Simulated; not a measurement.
# Sr (Fm-3m): ballistic conductance, part 2 of 2

Aim: how many channels does Sr (Fm-3m) offer at the Fermi level, and how does that depend on direction?

unnamed code; plane-wave DFT, PBE, PAW files; ballistic transport by layer matching (Landauer), zero bias.

So far, lead conductance per cell (G₀): step 3 (current along the normal of (100)) 0.802.

## 5. Current along the normal of (111)

The cell is set up so that its first two vectors span the (111) plane. A perfect crystal passes every channel, so the count of right-moving states at the Fermi level is the result.

System of this step: Sr. The structure is cubic, space group Fm-3m (No. 225). The conventional cell has a = 6.076 Å, b = 6.076 Å, c = 6.076 Å, α = 90.00°, β = 90.00°, γ = 90.00°. Nearest to Sr lie 12 Sr at 4.30 Å. built on the (1 1 1) plane.

File input.yaml:

```yaml
crystal:
  lattice:
    - [4.2963808025, 0.0, 0.0]
    - [-2.1481904012, 3.7207749193, 0.0]
    - [2.1481904012, -1.2402583064, 3.5079802356]
  atoms:
    - { symbol: Sr, position: [0.0, 0.0, 0.0] }
hamiltonian:
  xc: pbe
scf:
  occupations: { method: fermi_dirac, width: 0.1 }
kpoints:
  mp_grid: { grid: [11, 11, 11] }
output:
  transmission:
    leads: [[0, 0]]
    kmesh: [20, 20]
    e_range: [-0.27, 0.27]
    de: 0.036
```

Launch:

```console
dft run input.yaml --threads 4 --pin off --max-ram 15360MiB --backend cpu --events-out ev --progress --plain --runs-dir out
```

Numbers of over 12 decimals in the logs are rounded to 6 here.

Log:

```text
[...]
Crystal: 1 atoms, lattice volume = 56.078 Å³
Basis set: ecut = 420 eV, 1067 PW (Γ)
Bands: 9, of which v1, the nominal top of the filled ones, is band 5 counted from 1 (4 counted from 0)
Symmetry: 48 space group operations
[...]
k-points: 56 of 1331
[...]
SCF iter   1: F=—  HF=-3544.241819 eV  |F-HF|=—  |Δ(HF+E_count)|=         —  Δρ=7.85e-4  dr2=5.22e-4  ethr=1.77e-3  ⟨swp⟩=6.6  Hψ=4375  notcnv=0
[...]
SCF iter   6: F=-3544.242353 eV  HF=-3544.242353 eV  |F-HF|=3.49e-9  |Δ(HF+E_count)|=   3.73e-8  Δρ=5.34e-6  dr2=7.06e-9  ethr=1.00e-9  ⟨swp⟩=3.9  Hψ=2092  notcnv=0
SCF 1 converged in 6 iterations: F = -3544.242353 eV  dr2 = 7.06e-9
[...]
transmission: 30 of 264 steps passed
transmission: 54 of 264 steps passed
[...]
transmission: 264 of 264 steps passed
Second SCF, for the conductance: iteration 1, dr2 5.317e-5 eV
Second SCF, for the conductance: iteration 2, dr2 1.365e-5 eV
Second SCF, for the conductance: iteration 3, dr2 3.279e-8 eV
transmission: 30 of 264 steps passed
transmission: 54 of 264 steps passed
[...]
transmission: 264 of 264 steps passed
SCF converged after 6 iterations
Free energy (F): -3544.242353 eV
[...]
Internal energy: -3544.200120 eV  (E = F + TS)
E sigma→0 (E₀):  -3544.221236 eV
Entropy (-TS):   -0.042233 eV (-42.233 meV/atom)
Fermi energy:    4.912726 eV
[...]
--- Band table (eV; the first three rows and the last of 56) ---
[...]
--- Transmission ---
  basis      : 139 plane waves across, 6 finite elements along
  points     : 44, standing for a mesh of 20 x 20
[...]
crystal 0  : Sr1, at the sites [0, 0], period 3.5080 Å: whole cells are its period
[...]
filled         : 0.0 meV under the level at which it is neutral
    channels       : 8.100000e-1 a spin
[...]
slowest decay  : 0.0048 /Å at (0.2000, 0.1500)
```

Wall time 2.5 min (4 threads of Arm Neoverse V1, shared host); peak memory 0.98 GiB.

This step gave:

- free energy: -3544.2424 eV
- energy at zero smearing: -3544.2212 eV
- Fermi energy: 4.913 eV
- cell area: 15.99 Å²
- ballistic conductance of the lead: 3.06e14 S/m²
- estimated errors of the lead's conductance: 0.1, 10.4, 0 % (band edges, k-mesh, distance from neutral)
- lead conductance per cell: 0.6315 G₀

Per spin. Open channels, zone mean, lead against energy, zero at the Fermi level:

| energy (eV) | open channels, zone mean, lead |
| --- | --- |
| -0.270 | 0.66 |
| -0.234 | 0.645 |
| -0.198 | 0.615 |
| -0.162 | 0.555 |
| -0.126 | 0.525 |
| -0.090 | 0.495 |
| -0.054 | 0.435 |
| -0.018 | 0.45 |
| 0.018 | 0.81 |
| 0.054 | 0.745 |
| 0.090 | 0.79 |
| 0.126 | 0.85 |
| 0.162 | 0.895 |
| 0.198 | 0.88 |
| 0.234 | 0.97 |
| 0.270 | 1.03 |

Open channels over k1 and k2. At -0.0180 eV from the Fermi level (the log's summary may quote the solved energy on the other side of it).

Values, 12 rows by 16 columns, each cell a mean:
```
0.00 0.00 0.60 1.00 1.00 1.00 1.00 0.52 0.00 0.00 0.00 0.00 0.84 1.08 0.00 0.00
0.32 0.80 0.92 0.84 0.80 0.80 0.80 0.80 0.64 0.80 0.44 0.20 0.64 2.08 1.00 0.28
1.00 1.00 1.00 0.20 0.00 0.00 0.00 0.00 0.08 0.64 1.00 1.00 1.16 1.40 1.04 1.04
0.68 1.00 1.00 0.20 0.00 0.00 0.00 0.00 0.00 0.00 0.36 0.92 1.00 0.60 0.00 0.00
0.16 0.88 1.00 0.20 0.00 0.00 0.00 0.00 0.00 0.00 0.00 0.16 0.84 0.92 0.32 0.00
0.00 0.16 0.76 0.20 0.00 0.00 0.00 0.00 0.00 0.00 0.00 0.00 0.08 0.64 0.40 0.00
0.00 0.00 0.60 1.00 0.32 0.00 0.00 0.00 0.00 0.00 0.00 0.00 0.00 0.40 1.00 0.52
0.16 0.00 0.12 0.84 0.96 0.56 0.08 0.00 0.00 0.00 0.00 0.00 0.00 0.40 1.00 1.00
0.92 0.36 0.00 0.80 1.00 1.00 0.76 0.12 0.00 0.00 0.00 0.00 0.00 0.40 1.00 1.00
0.60 1.08 1.92 2.48 0.60 0.60 0.84 1.00 0.40 0.40 0.40 0.40 0.40 0.64 1.00 1.00
0.00 0.00 0.24 2.00 0.16 0.00 0.12 0.20 0.32 0.88 1.00 1.00 1.00 1.00 0.52 0.20
0.00 0.00 0.00 0.80 0.92 0.36 0.00 0.00 0.00 0.16 0.40 0.88 1.00 0.76 0.16 0.00
```
Columns: k1 (b1) from -0.5 to 0.45; rows upwards: k2 (b2) from -0.5 to 0.45.

K parallel (0, 0); listed up to 1.5 Å⁻¹. Table of Im kz of the slowest decaying states by energy, zero at the Fermi level:

| energy (eV) | decay 1 (Å⁻¹) | decay 2 (Å⁻¹) | decay 3 (Å⁻¹) | decay 4 (Å⁻¹) |
| --- | --- | --- | --- | --- |
| -0.270 | 0.114 | 0.684 | 0.788 | 0.880 |
| -0.234 | 0.110 | 0.678 | 0.784 | 0.874 |
| -0.198 | 0.105 | 0.673 | 0.779 | 0.869 |
| -0.162 | 0.0980 | 0.667 | 0.774 | 0.863 |
| -0.126 | 0.0901 | 0.662 | 0.769 | 0.857 |
| -0.090 | 0.0805 | 0.656 | 0.764 | 0.851 |
| -0.054 | 0.0682 | 0.651 | 0.759 | 0.845 |
| -0.018 | 0.0516 | 0.646 | 0.754 | 0.839 |
| 0.018 | 0.0221 | 0.640 | 0.749 | 0.833 |
| 0.054 | 0.635 | 0.744 | 0.827 | 1.04 |
| 0.090 | 0.630 | 0.739 | 0.821 | 1.04 |
| 0.126 | 0.625 | 0.734 | 0.815 | 1.03 |
| 0.162 | 0.619 | 0.729 | 0.809 | 1.03 |
| 0.198 | 0.614 | 0.723 | 0.802 | 1.03 |
| 0.234 | 0.609 | 0.718 | 0.796 | 1.02 |
| 0.270 | 0.604 | 0.713 | 0.790 | 1.02 |

The ballistic conductance of the lead is 3.1e14 S/m², 3.9 % over the 2.9e14 S/m² of the last finished run, within the error estimates, leads' steps apart, of 9.5 and 10 %.

## 6. Sums over the Fermi surface

This step: plane-wave DFT, PBE, PAW files; ballistic transport by layer matching (Landauer), zero bias; Drude sums at 300 K from the states by energy.

Numbers from this step:

| Property | Result |
| --- | --- |
| neutral level | 0.03306 eV from the run's Fermi level |
| DOS at the Fermi level | 1.853 states/eV a cell |
| DOS at the Fermi level per atom | 1.853 states/eV an atom |
| plasma energies | 2.558, 2.558, 2.558 eV |
| r.m.s. Fermi speed | 275293 m/s |
| resistivity × relaxation time, principal values | 7.48e-21, 7.48e-21, 7.48e-21 Ω m s |
| resistivity × relaxation time | 7.48e-21 Ω m s |

Conductivity over relaxation time, 300 K, Cartesian axes of the cell (S/(m s)):

```
133771000000000000000                   465                   465
                  465 133771000000000000000                  -465
                  465                  -465 133771000000000000000
```

The density of states, thermal kernel of 300 K by energy, zero at the neutral level; read off at these points:

| energy (eV) | density of states, thermal kernel of 300 K (states/eV a cell) |
| --- | --- |
| -1.50 | 0.608 |
| -1.40 | 0.650 |
| -1.35 | 0.674 |
| -1.25 | 0.733 |
| -1.20 | 0.773 |
| -1.10 | 0.875 |
| -1.00 | 0.895 |
| -0.95 | 0.894 |
| -0.85 | 0.898 |
| -0.75 | 0.916 |
| -0.70 | 0.940 |
| -0.60 | 1.01 |
| -0.55 | 1.00 |
| -0.45 | 0.946 |
| -0.35 | 0.885 |
| -0.30 | 0.855 |
| -0.20 | 0.800 |
| -0.10 | 0.836 |
| -0.05 | 1.14 |
| 0.00 | 1.85 |
| 0.05 | 1.87 |
| 0.10 | 1.49 |
| 0.20 | 1.47 |
| 0.30 | 1.83 |
| 0.35 | 2.37 |
| 0.40 | 2.84 |
| 0.45 | 2.73 |
| 0.55 | 2.10 |
| 0.60 | 1.89 |
| 0.70 | 2.14 |
| 0.75 | 2.41 |
| 0.85 | 2.66 |
| 0.90 | 2.69 |
| 0.95 | 2.64 |
| 1.00 | 2.43 |
| 1.10 | 1.95 |
| 1.20 | 1.70 |
| 1.25 | 1.61 |
| 1.35 | 1.46 |
| 1.40 | 1.40 |
| 1.50 | 1.30 |

Table of squared plasma energy, xx = yy = zz by chemical potential, zero at the neutral level:

chemical potential (eV), squared plasma energy, xx = yy = zz (eV²) and a bar from the least value:
```
    -1.50       14.9 ######################
    -1.40       15.7 #########################
    -1.30       16.5 ###########################
    -1.20       17.1 ############################
    -1.10       17.5 ##############################
    -1.00       17.7 ##############################
    -0.90       17.7 ##############################
    -0.80       17.5 #############################
    -0.65       16.8 ############################
    -0.55       16.0 #########################
    -0.45       14.9 ######################
    -0.35       13.5 ###################
    -0.25       11.8 ##############
    -0.15        9.7 ########
    -0.05        6.9 #
     0.00        6.5 
     0.05        8.3 #####
     0.15       12.2 ###############
     0.25       14.3 #####################
     0.35       15.0 #######################
     0.45       14.6 ######################
     0.55       12.6 ################
     0.65       11.0 ############
     0.80       12.6 ################
     0.90       14.0 ####################
     1.00       14.9 ######################
     1.10       15.5 ########################
     1.20       15.8 #########################
     1.30       15.8 #########################
     1.40       15.6 ########################
     1.50       15.2 #######################
```

The last column is rho x lambda for a spherical Fermi surface alone. Sharvin, by row:

| run | G per area (S/m²) | 0.75 / (G per area) (Ω m²) |
| --- | --- | --- |
| hkl100 | 3.37e14 | 2.23e-15 |
| hkl110 | 2.95e14 | 2.55e-15 |
| hkl111 | 3.06e14 | 2.45e-15 |

## 7. Transmission mesh of span 20 Å

This rung of the mesh ladder takes 6×6 points.

This step: plane-wave DFT, PBE, PAW files; ballistic transport by layer matching (Landauer), zero bias.

input.yaml, the sections that differ from step 5:

```yaml
output:
  transmission: { leads: [[0, 0]], kmesh: [6, 6], e_range: [-0.27, 0.27], de: 0.036 }
# crystal, hamiltonian, scf, kpoints: as in step 5
```

Log:

```text
[...]
Crystal: 1 atoms, lattice volume = 56.078 Å³
Basis set: ecut = 420 eV, 1067 PW (Γ)
Bands: 9, of which v1, the nominal top of the filled ones, is band 5 counted from 1 (4 counted from 0)
Symmetry: 48 space group operations
[...]
k-points: 56 of 1331
[...]
SCF iter   1: F=—  HF=-3544.241819 eV  |F-HF|=—  |Δ(HF+E_count)|=         —  Δρ=7.85e-4  dr2=5.22e-4  ethr=1.77e-3  ⟨swp⟩=6.6  Hψ=4375  notcnv=0
[...]
SCF iter   6: F=-3544.242353 eV  HF=-3544.242353 eV  |F-HF|=3.49e-9  |Δ(HF+E_count)|=   3.73e-8  Δρ=5.34e-6  dr2=7.06e-9  ethr=1.00e-9  ⟨swp⟩=3.9  Hψ=2092  notcnv=0
SCF 1 converged in 6 iterations: F = -3544.242353 eV  dr2 = 7.06e-9
[...]
transmission: 6 of 42 steps passed
transmission: 12 of 42 steps passed
[...]
transmission: 42 of 42 steps passed
Second SCF, for the conductance: iteration 1, dr2 7.210e-5 eV
Second SCF, for the conductance: iteration 2, dr2 1.825e-5 eV
Second SCF, for the conductance: iteration 3, dr2 5.553e-8 eV
transmission: 6 of 42 steps passed
transmission: 12 of 42 steps passed
[...]
transmission: 42 of 42 steps passed
SCF converged after 6 iterations
Free energy (F): -3544.242353 eV
[...]
Internal energy: -3544.200120 eV  (E = F + TS)
E sigma→0 (E₀):  -3544.221236 eV
Entropy (-TS):   -0.042233 eV (-42.233 meV/atom)
Fermi energy:    4.912726 eV
[...]
--- Band table (eV; the first three rows and the last of 56) ---
[...]
--- Transmission ---
  basis      : 139 plane waves across, 6 finite elements along
  points     : 7, standing for a mesh of 6 x 6
[...]
crystal 0  : Sr1, at the sites [0, 0], period 3.5080 Å: whole cells are its period
[...]
filled         : 5.8 meV over the level at which it is neutral
    channels       : 8.333333e-1 a spin
[...]
slowest decay  : 0.0193 /Å at (0.3333, 0.0000)
```

Run time: 36 s. Hardware: 4 threads; peak memory 0.76 GiB.

The run finished with changed settings (output.transmission.kmesh = [6, 6]); it serves as a test.

## 8. Transmission mesh of span 40 Å

This rung of the mesh ladder takes 12×12 points.

input.yaml, the sections that differ from step 7:

```yaml
output:
  transmission:
    leads: [[0, 0]]
    kmesh: [12, 12]
    e_range: [-0.27, 0.27]
    de: 0.036
# crystal, hamiltonian, scf, kpoints: as in step 7
```

Log:

```text
[...]
Crystal: 1 atoms, lattice volume = 56.078 Å³
Basis set: ecut = 420 eV, 1067 PW (Γ)
Bands: 9, of which v1, the nominal top of the filled ones, is band 5 counted from 1 (4 counted from 0)
Symmetry: 48 space group operations
[...]
k-points: 56 of 1331
[...]
SCF iter   1: F=—  HF=-3544.241819 eV  |F-HF|=—  |Δ(HF+E_count)|=         —  Δρ=7.85e-4  dr2=5.22e-4  ethr=1.77e-3  ⟨swp⟩=6.6  Hψ=4375  notcnv=0
[...]
SCF iter   6: F=-3544.242353 eV  HF=-3544.242353 eV  |F-HF|=3.49e-9  |Δ(HF+E_count)|=   3.73e-8  Δρ=5.34e-6  dr2=7.06e-9  ethr=1.00e-9  ⟨swp⟩=3.9  Hψ=2092  notcnv=0
SCF 1 converged in 6 iterations: F = -3544.242353 eV  dr2 = 7.06e-9
[...]
transmission: 12 of 114 steps passed
transmission: 24 of 114 steps passed
[...]
transmission: 114 of 114 steps passed
Second SCF, for the conductance: iteration 1, dr2 3.796e-5 eV
Second SCF, for the conductance: iteration 2, dr2 1.016e-5 eV
Second SCF, for the conductance: iteration 3, dr2 4.118e-9 eV
transmission: 12 of 114 steps passed
transmission: 24 of 114 steps passed
[...]
transmission: 114 of 114 steps passed
SCF converged after 6 iterations
Free energy (F): -3544.242353 eV
[...]
Internal energy: -3544.200120 eV  (E = F + TS)
E sigma→0 (E₀):  -3544.221236 eV
Entropy (-TS):   -0.042233 eV (-42.233 meV/atom)
Fermi energy:    4.912726 eV
[...]
--- Band table (eV; the first three rows and the last of 56) ---
[...]
--- Transmission ---
  basis      : 139 plane waves across, 6 finite elements along
  points     : 19, standing for a mesh of 12 x 12
[...]
crystal 0  : Sr1, at the sites [0, 0], period 3.5080 Å: whole cells are its period
[...]
filled         : 0.0 meV over the level at which it is neutral
    channels       : 8.333333e-1 a spin
[...]
slowest decay  : 0.0176 /Å at (0.3333, 0.0000)
```

The job ended after 68 s (4 threads; peak memory 0.72 GiB; 3.2 min of CPU time).

The run finished with changed settings (output.transmission.kmesh = [12, 12]); it serves as a test.

## 9. Transmission mesh of span 130 Å: output.transmission.kmesh = [38, 38]

This rung of the mesh ladder takes 38×38 points.

input.yaml: that of step 8 with these lines changed.

```diff
@@ -16,3 +16,3 @@
     leads: [[0, 0]]
-    kmesh: [12, 12]
+    kmesh: [38, 38]
     e_range: [-0.27, 0.27]
```

Log:

```text
[...]
Crystal: 1 atoms, lattice volume = 56.078 Å³
Basis set: ecut = 420 eV, 1067 PW (Γ)
Bands: 9, of which v1, the nominal top of the filled ones, is band 5 counted from 1 (4 counted from 0)
Symmetry: 48 space group operations
[...]
k-points: 56 of 1331
[...]
SCF iter   1: F=—  HF=-3544.241819 eV  |F-HF|=—  |Δ(HF+E_count)|=         —  Δρ=7.85e-4  dr2=5.22e-4  ethr=1.77e-3  ⟨swp⟩=6.6  Hψ=4375  notcnv=0
[...]
SCF iter   6: F=-3544.242353 eV  HF=-3544.242353 eV  |F-HF|=3.49e-9  |Δ(HF+E_count)|=   3.73e-8  Δρ=5.34e-6  dr2=7.06e-9  ethr=1.00e-9  ⟨swp⟩=3.9  Hψ=2092  notcnv=0
SCF 1 converged in 6 iterations: F = -3544.242353 eV  dr2 = 7.06e-9
[...]
transmission: 84 of 840 steps passed
transmission: 168 of 840 steps passed
[...]
transmission: 840 of 840 steps passed
Second SCF, for the conductance: iteration 1, dr2 4.914e-5 eV
Second SCF, for the conductance: iteration 2, dr2 1.268e-5 eV
Second SCF, for the conductance: iteration 3, dr2 2.801e-8 eV
transmission: 84 of 840 steps passed
transmission: 168 of 840 steps passed
[...]
transmission: 840 of 840 steps passed
SCF converged after 6 iterations
Free energy (F): -3544.242353 eV
[...]
Internal energy: -3544.200120 eV  (E = F + TS)
E sigma→0 (E₀):  -3544.221236 eV
Entropy (-TS):   -0.042233 eV (-42.233 meV/atom)
Fermi energy:    4.912726 eV
[...]
--- Band table (eV; the first three rows and the last of 56) ---
[...]
--- Transmission ---
  basis      : 139 plane waves across, 6 finite elements along
  points     : 140, standing for a mesh of 38 x 38
[...]
crystal 0  : Sr1, at the sites [0, 0], period 3.5080 Å: whole cells are its period
[...]
filled         : 0.1 meV over the level at which it is neutral
    channels       : 7.977839e-1 a spin
[...]
slowest decay  : 0.0013 /Å at (0.1842, 0.1579)
```

Run time: 9.1 min. Hardware: 4 threads; peak memory 6.8 GiB; 27 min of CPU time.

Numbers from this step:

- ballistic conductance of the lead: 3.02e14 S/m²
- estimated errors of the lead's conductance: 0, 1.6, 0 % (band edges, k-mesh, distance from neutral)
- lead conductance per cell: 0.6232 G₀

Per spin. Table of open channels, zone mean, lead by energy, zero at the Fermi level:

| energy (eV) | open channels, zone mean, lead |
| --- | --- |
| -0.270 | 0.648 |
| -0.234 | 0.632 |
| -0.198 | 0.598 |
| -0.162 | 0.569 |
| -0.126 | 0.536 |
| -0.090 | 0.507 |
| -0.054 | 0.461 |
| -0.018 | 0.424 |
| 0.018 | 0.798 |
| 0.054 | 0.751 |
| 0.090 | 0.767 |
| 0.126 | 0.801 |
| 0.162 | 0.867 |
| 0.198 | 0.938 |
| 0.234 | 0.963 |
| 0.270 | 1.02 |

Open channels over k1 and k2. At -0.0180 eV from the Fermi level (the log's summary may quote the solved energy on the other side of it).

Ten even steps from '0' (0.00) to '9' (1.86), each cell a mean:
```
000015555554100000000255510000
000145555555542100000014510000
002555555555555531000001540000
355555522222224555542223695222
555554100000000034555555543455
555552000000000000355555510025
555552000000000000025555510001
155552000000000000001455530000
014552000000000000000035550000
002553000000000000000002553000
000455100000000000000000355100
000055500000000000000000145400
000025540000000000000000035530
000015554200000000000000035554
200002555530000000000000035555
530002555554100000000000035555
554113555555421000000000045555
555567555555555320000001455555
000048600002245555555555555532
000002510000000345555555555200
000002552000000001455555551000
000002555400000000023555530000
```
Columns: k1 (b1) from -0.5 to 0.474; rows upwards: k2 (b2) from -0.5 to 0.474.

K parallel (0, 0); listed up to 1.5 Å⁻¹. The Im kz of the slowest decaying states by energy, zero at the Fermi level:

| energy (eV) | decay 1 (Å⁻¹) | decay 2 (Å⁻¹) | decay 3 (Å⁻¹) | decay 4 (Å⁻¹) |
| --- | --- | --- | --- | --- |
| -0.270 | 0.115 | 0.684 | 0.788 | 0.880 |
| -0.234 | 0.110 | 0.678 | 0.784 | 0.874 |
| -0.198 | 0.105 | 0.673 | 0.779 | 0.869 |
| -0.162 | 0.0982 | 0.667 | 0.774 | 0.863 |
| -0.126 | 0.0903 | 0.662 | 0.769 | 0.857 |
| -0.090 | 0.0807 | 0.657 | 0.764 | 0.851 |
| -0.054 | 0.0685 | 0.651 | 0.759 | 0.845 |
| -0.018 | 0.0520 | 0.646 | 0.754 | 0.840 |
| 0.018 | 0.0232 | 0.640 | 0.749 | 0.833 |
| 0.054 | 0.635 | 0.744 | 0.827 | 1.04 |
| 0.090 | 0.630 | 0.739 | 0.821 | 1.04 |
| 0.126 | 0.625 | 0.734 | 0.815 | 1.03 |
| 0.162 | 0.620 | 0.729 | 0.809 | 1.03 |
| 0.198 | 0.614 | 0.723 | 0.803 | 1.03 |
| 0.234 | 0.610 | 0.718 | 0.796 | 1.02 |
| 0.270 | 0.605 | 0.713 | 0.790 | 1.02 |

## 10. Conductance against the mesh

This step: plane-wave DFT, PBE, PAW files; ballistic transport by layer matching (Landauer), zero bias; conductance against the mesh across the current.

The ballistic conductance of the lead by span of the mesh:

| span of the mesh (Å) | ballistic conductance of the lead (S/m²) |
| --- | --- |
| 20.0 | 3.4e14 |
| 40.0 | 3.1e14 |
| 70.0 | 3.1e14 |
| 130.0 | 3.0e14 |

## 11. Outcome

* Sharvin conductance along the normal of (100): 3.4e14 S/m²
* Sharvin conductance along the normal of (110): 2.9e14 S/m²
* Sharvin conductance along the normal of (111): 3.1e14 S/m²
* DOS at the Fermi level per atom: 1.85 states/eV an atom
* r.m.s. Fermi speed: 2.8e5 m/s
* resistivity × relaxation time: 7.5e-21 Ω m s

What this shows: Sr (Fm-3m) conducts ballistically at 0.29 to 0.34×10¹⁵ S/m², below copper's free-electron value, G0 k_F²/4π = 1.14×10¹⁵ S/m² for k_F = 1.36 Å⁻¹. The mean over these directions is 0.31×10¹⁵ S/m²; for a spherical Fermi surface 3/(4 G/A) would give ρλ = 24×10⁻¹⁶ Ω m², and narrow wires want a small ρλ. The best direction conducts 14 % more than the worst; with an error estimate of up to 10 % on each value, that isn't resolved. This Fermi surface has several sheets, so the spherical formula is a guide alone. With the measured resistivity, 13.5 µΩ cm at 300 K (CRC Handbook of Chemistry and Physics, 84th ed., 2003, Electrical Resistivity of Pure Metals), ρτ gives a relaxation time of 55 fs and a mean free path near 15 nm. A ballistic conductance counts channels; it says nothing of how often electrons scatter. Among the rungs at advised settings, the program's error estimates for the conductances, leads' steps apart, run from 6.7 to 10 %.

[Logs are printed without paths, hosts, clocks, repeated set-up lines and the standing remarks that a program may print on its own settings, such as how far it seeks lower states.]

[Hosts, paths, dates, database ids (printed as entryN), source tags and the programs' standing remarks are cut or masked in the printed files.]
